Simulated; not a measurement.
## SrMn2P2: parallel and opposed starts

Does SrMn2P2 prefer parallel or opposed moments?

Calculated with an electronic-structure code; PBEsol; plane-wave spin-polarised DFT, collinear, PAW, self-consistent single point; PAW set soft_1.

Report form: the programs' logs are mostly left out.

## Step 1: Set-up

The structure is trigonal, space group P-3m1 (No. 164). The conventional cell has a = 3.852 Å, b = 3.852 Å, c = 7.126 Å, α = 90.00°, β = 90.00°, γ = 120.00°. Sr has 6 P at 3.06 Å nearest. Nearest to Mn lie 4 P at 2.27 to 2.32 Å. Nearest to P lie 4 Mn at 2.27 to 2.32 Å and 3 Sr at 3.06 Å. Farther neighbours are not listed.

## Step 2: Start 1: ferro ++

The first start has every moment pointing the same way.

The input, input.yaml:

```yaml
crystal:
  lattice:
    - [3.8517263772, 0.0, 0.0]
    - [-1.9258631886, 3.3356928911, 0.0]
    - [0.0, 0.0, 7.125747]
  atoms:
    - { symbol: Sr, position: [0.0, 0.0, 0.0] }
    - { symbol: Mn, position: [0.66666667, 0.33333333, 0.387774], spin: 3.5 }
    - { symbol: Mn, position: [0.33333333, 0.66666667, 0.612226], spin: 3.5 }
    - { symbol: P, position: [0.66666667, 0.33333333, 0.705941] }
    - { symbol: P, position: [0.33333333, 0.66666667, 0.294059] }
magnetization:
  spin_polarized: true
kpoints:
  mp_grid: { grid: [12, 12, 6] }
hamiltonian:
  xc: pbesol
  pseudopotentials: { kind: paw, paw: { folder: soft_1 }, xc_functional: pbe }
scf:
  occupations: { method: fermi_dirac, width: 0.1 }
  lower_state_search: "off"
checkpoint:
  write: ground.run
  compress: false
  write_wavefunctions: false
  write_every: 100000
```

On the command line:

```
> dft run input.yaml --threads 4 --pin off --max-ram 8192MiB --backend cpu --events-out ev --progress --plain --runs-dir out
```

Elapsed: 11 s, on 4 threads of Arm Neoverse V1, shared host; peak memory 0.68 GiB.

Site moment by atom:

```csv
atom,site moment (μB)
Sr1,0.00
Mn2,1.91
Mn3,1.91
P4,-0.08
P5,-0.08
```

The run ends ferromagnetic, with moments up to 1.91 μB.

## Step 3: Start 2: antiferro +−

Opposed moments come next; the k mesh has the same density, so that energies compare.

Edit input.yaml of step 2 so:

```diff
@@ -8,3 +8,3 @@
     - { symbol: Mn, position: [0.66666667, 0.33333333, 0.387774], spin: 3.5 }
-    - { symbol: Mn, position: [0.33333333, 0.66666667, 0.612226], spin: 3.5 }
+    - { symbol: Mn, position: [0.33333333, 0.66666667, 0.612226], spin: -3.5 }
     - { symbol: P, position: [0.66666667, 0.33333333, 0.705941] }
```

Run time: 23 s. Hardware: 4 threads; peak memory 0.7 GiB; 90 s of CPU time.

Site moment by atom:

```csv
atom,site moment (μB)
Sr1,0.00
Mn2,2.44
Mn3,-2.44
P4,0.02
P5,-0.02
```

The run ends antiferromagnetic, with moments up to 2.44 μB, 18.1 meV an atom below the first run in free energy.

## Step 4: Start 3: antiferro q=(0,1/2,1/2) +−−+

Wavevectors q are in fractions of the reciprocal vectors of the first cell as typed.

The cell is doubled to 10 atoms to hold this order.

input.yaml, the sections that differ from step 3:

```yaml
crystal:
  lattice:
    - [3.8517263772, 0.0, 0.0]
    - [-3.8517263772, 6.6713857822, 0.0]
    - [-1.9258631886, 3.3356928911, 7.125747]
  atoms:
    - { symbol: Sr, position: [0.0, 0.0, 0.0] }
    - { symbol: Sr, position: [0.0, 0.5, 0.0] }
    - { symbol: Mn, position: [0.66666667, 0.972779665, 0.387774], spin: 3.5 }
    - { symbol: Mn, position: [0.66666667, 0.472779665, 0.387774], spin: -3.5 }
    - { symbol: Mn, position: [0.33333333, 0.027220335, 0.612226], spin: -3.5 }
    - { symbol: Mn, position: [0.33333333, 0.527220335, 0.612226], spin: 3.5 }
    - { symbol: P, position: [0.66666667, 0.813696165, 0.705941] }
    - { symbol: P, position: [0.66666667, 0.313696165, 0.705941] }
    - { symbol: P, position: [0.33333333, 0.186303835, 0.294059] }
    - { symbol: P, position: [0.33333333, 0.686303835, 0.294059] }
kpoints:
  mp_grid: { grid: [12, 12, 12] }
# magnetization, hamiltonian, scf, checkpoint: as in step 3
```

Elapsed: 2.4 min, on 4 threads; peak memory 5.4 GiB; 8.9 min of CPU time.

Site moment by atom:

```csv
atom,site moment (μB)
Sr1,0.00
Sr2,0.00
Mn3,2.13
Mn4,-2.13
Mn5,-2.13
Mn6,2.13
P7,-0.01
P8,0.01
P9,0.01
P10,-0.01
```

The run ends antiferromagnetic, with moments up to 2.13 μB, 7.86 meV an atom above the first run in free energy.

## Step 5: Run 4 (antiferro q=(0,1/2,0) +−−+)

A self-consistent run from these starting moments shows which magnetic state they lead to.

This order needs a doubled cell of 10 atoms.

This run holds the same structure in another cell (c 8.100 → 7.126 Å, α 61.6 → 90.0°, β 103.8 → 90.0°).

input.yaml, the sections that differ from step 4:

```yaml
crystal:
  lattice:
    - [3.8517263772, 0.0, 0.0]
    - [-3.8517263772, 6.6713857822, 0.0]
    - [0.0, 0.0, 7.125747]
  atoms:
    - { symbol: Sr, position: [0.0, 0.0, 0.0] }
    - { symbol: Sr, position: [0.0, 0.5, 0.0] }
    - { symbol: Mn, position: [0.66666667, 0.166666665, 0.387774], spin: 3.5 }
    - { symbol: Mn, position: [0.66666667, 0.666666665, 0.387774], spin: -3.5 }
    - { symbol: Mn, position: [0.33333333, 0.333333335, 0.612226], spin: -3.5 }
    - { symbol: Mn, position: [0.33333333, 0.833333335, 0.612226], spin: 3.5 }
    - { symbol: P, position: [0.66666667, 0.166666665, 0.705941] }
    - { symbol: P, position: [0.66666667, 0.666666665, 0.705941] }
    - { symbol: P, position: [0.33333333, 0.333333335, 0.294059] }
    - { symbol: P, position: [0.33333333, 0.833333335, 0.294059] }
kpoints:
  mp_grid: { grid: [12, 6, 6] }
# magnetization, hamiltonian, scf, checkpoint: as in step 4
```

It took 40 s on 4 threads; peak memory 1.9 GiB; 2.7 min of CPU time.

The run ends antiferromagnetic, with moments up to 2.14 μB, 7.61 meV an atom above the first run in free energy.

## Step 6: Run 5 (antiferro q=(0,0,1/2) +−+−)

The density is converged from the given moments; the state reached depends on that start.

The cell is doubled to 10 atoms to hold this order.

This run holds the same structure in another cell (b 7.703 → 3.852 Å, c 7.126 → 14.251 Å).

input.yaml, the sections that differ from step 5:

```yaml
crystal:
  lattice:
    - [3.8517263772, 0.0, 0.0]
    - [-1.9258631886, 3.3356928911, 0.0]
    - [0.0, 0.0, 14.251494]
  atoms:
    - { symbol: Sr, position: [0.0, 0.0, 0.0] }
    - { symbol: Sr, position: [0.0, 0.0, 0.5] }
    - { symbol: Mn, position: [0.66666667, 0.33333333, 0.193887], spin: 3.5 }
    - { symbol: Mn, position: [0.66666667, 0.33333333, 0.693887], spin: -3.5 }
    - { symbol: Mn, position: [0.33333333, 0.66666667, 0.306113], spin: 3.5 }
    - { symbol: Mn, position: [0.33333333, 0.66666667, 0.806113], spin: -3.5 }
    - { symbol: P, position: [0.66666667, 0.33333333, 0.3529705] }
    - { symbol: P, position: [0.66666667, 0.33333333, 0.8529705] }
    - { symbol: P, position: [0.33333333, 0.66666667, 0.1470295] }
    - { symbol: P, position: [0.33333333, 0.66666667, 0.6470295] }
kpoints:
  mp_grid: { grid: [12, 12, 3] }
# magnetization, hamiltonian, scf, checkpoint: as in step 5
```

Wall time 13 s (4 threads); peak memory 1.1 GiB; 52 s of CPU time.

The run ends antiferromagnetic, with moments up to 1.93 μB, 2.84 meV an atom below the first run in free energy.

## Step 7: Energies of the orders

Lowest of the starts tried; no proof of the ground state. Ranking, by row:

```csv
typed order,final state,order kept,energy over the lowest (meV an atom),energy (meV a magnetic atom),largest moment (μB),net moment (μB a cell),atoms
antiferro +-,antiferromagnetic,yes,0,0,2.44,0,5
"antiferro q=(0,0,1/2) +-+-",antiferromagnetic,yes,15.22,38.04,1.934,0,10
ferro ++,ferromagnetic,yes,18.06,45.15,1.911,3.996,5
"antiferro q=(0,1/2,0) +--+",antiferromagnetic,yes,25.67,64.18,2.136,0,10
"antiferro q=(0,1/2,1/2) +--+",antiferromagnetic,yes,25.91,64.79,2.134,0,10
```

## Step 8: Check by the couplings

Couplings from a run on the lowest state (constrained moments), the nearest shells, then any above a tenth of the largest J:

```csv
pair,distance (Å),mean J (meV),range within the shell (meV)
Mn–Mn,2.74,-17.9,0
Mn–Mn,3.85,-4.47,0
Mn–Mn,4.73,4.30,0
Mn–Mn,5.96,-0.870,0
Mn–Mn,6.10,-1.31,0
Mn–Mn,6.67,0.0213,0
Mn–Mn,7.09,-0.384,0
Mn–Mn,7.13,-0.613,0
```

With E = −Σ J e·e over ordered pairs, summed pair by pair out to 11.85 Å, the orders cost (meV a magnetic atom):

```csv
typed order,self-consistent,from the couplings
antiferro +-,0.0,0.0
"antiferro q=(0,0,1/2) +-+-",38.0,93.9
ferro ++,45.1,107.2
"antiferro q=(0,1/2,0) +--+",64.2,-12.4
"antiferro q=(0,1/2,1/2) +--+",64.8,-13.3
```

## Step 9: Summary of results

```
lowest state found                : antiferromagnetic (typed antiferro +−)
largest site moment in that state : 2.44 μB
net moment a cell in that state   : 0 μB
next state                        : antiferromagnetic, 38.0 meV a magnetic atom higher
```

Of the runs that finished, the antiferromagnetic state from the start «antiferro +−» lies lowest, with moments up to 2.44 μB, 38 meV a magnetic atom below the next, another antiferromagnetic state. A coupling run on the lowest state with moments reads a negative rotation (-27 meV a cell at q = (0.00, -0.50, -0.50) of its cell, a point of a coarse mesh), so another order, collinear or not, may lie lower; for orders in the ranking the self-consistent energies outweigh this reading. The couplings rank the orders otherwise than the self-consistent runs; why was not tested.

Caveats: The k meshes of the cells are not all equivalent, which blurs small differences. Only free energies at a smearing of 0.1 eV are compared; with states at the Fermi level the differences shift at zero width. Only 5 distinct collinear end states were compared; further patterns, canted and longer-period orders are not in the ranking. The cell is a computed entry of a database, at its computed volume; whether it is the phase that this substance takes at low temperature was not checked, so the results belong to this structure alone. The program's own search for lower states was off in the run that this rests on.

[Logs and program files are shortened in this print: banners, set-up blocks, solver, clock and traceback lines can be left out without a mark of their own.]

[Logs are printed without paths, hosts, clocks, repeated set-up lines and the standing remarks that a program may print on its own settings, such as how far it seeks lower states.]

[Hosts, paths, dates, database ids (printed as entryN), source tags and the programs' standing remarks are cut or masked in the printed files.]

[Where a cell is said to come from a database of computed structures, the database is the Materials Project.]
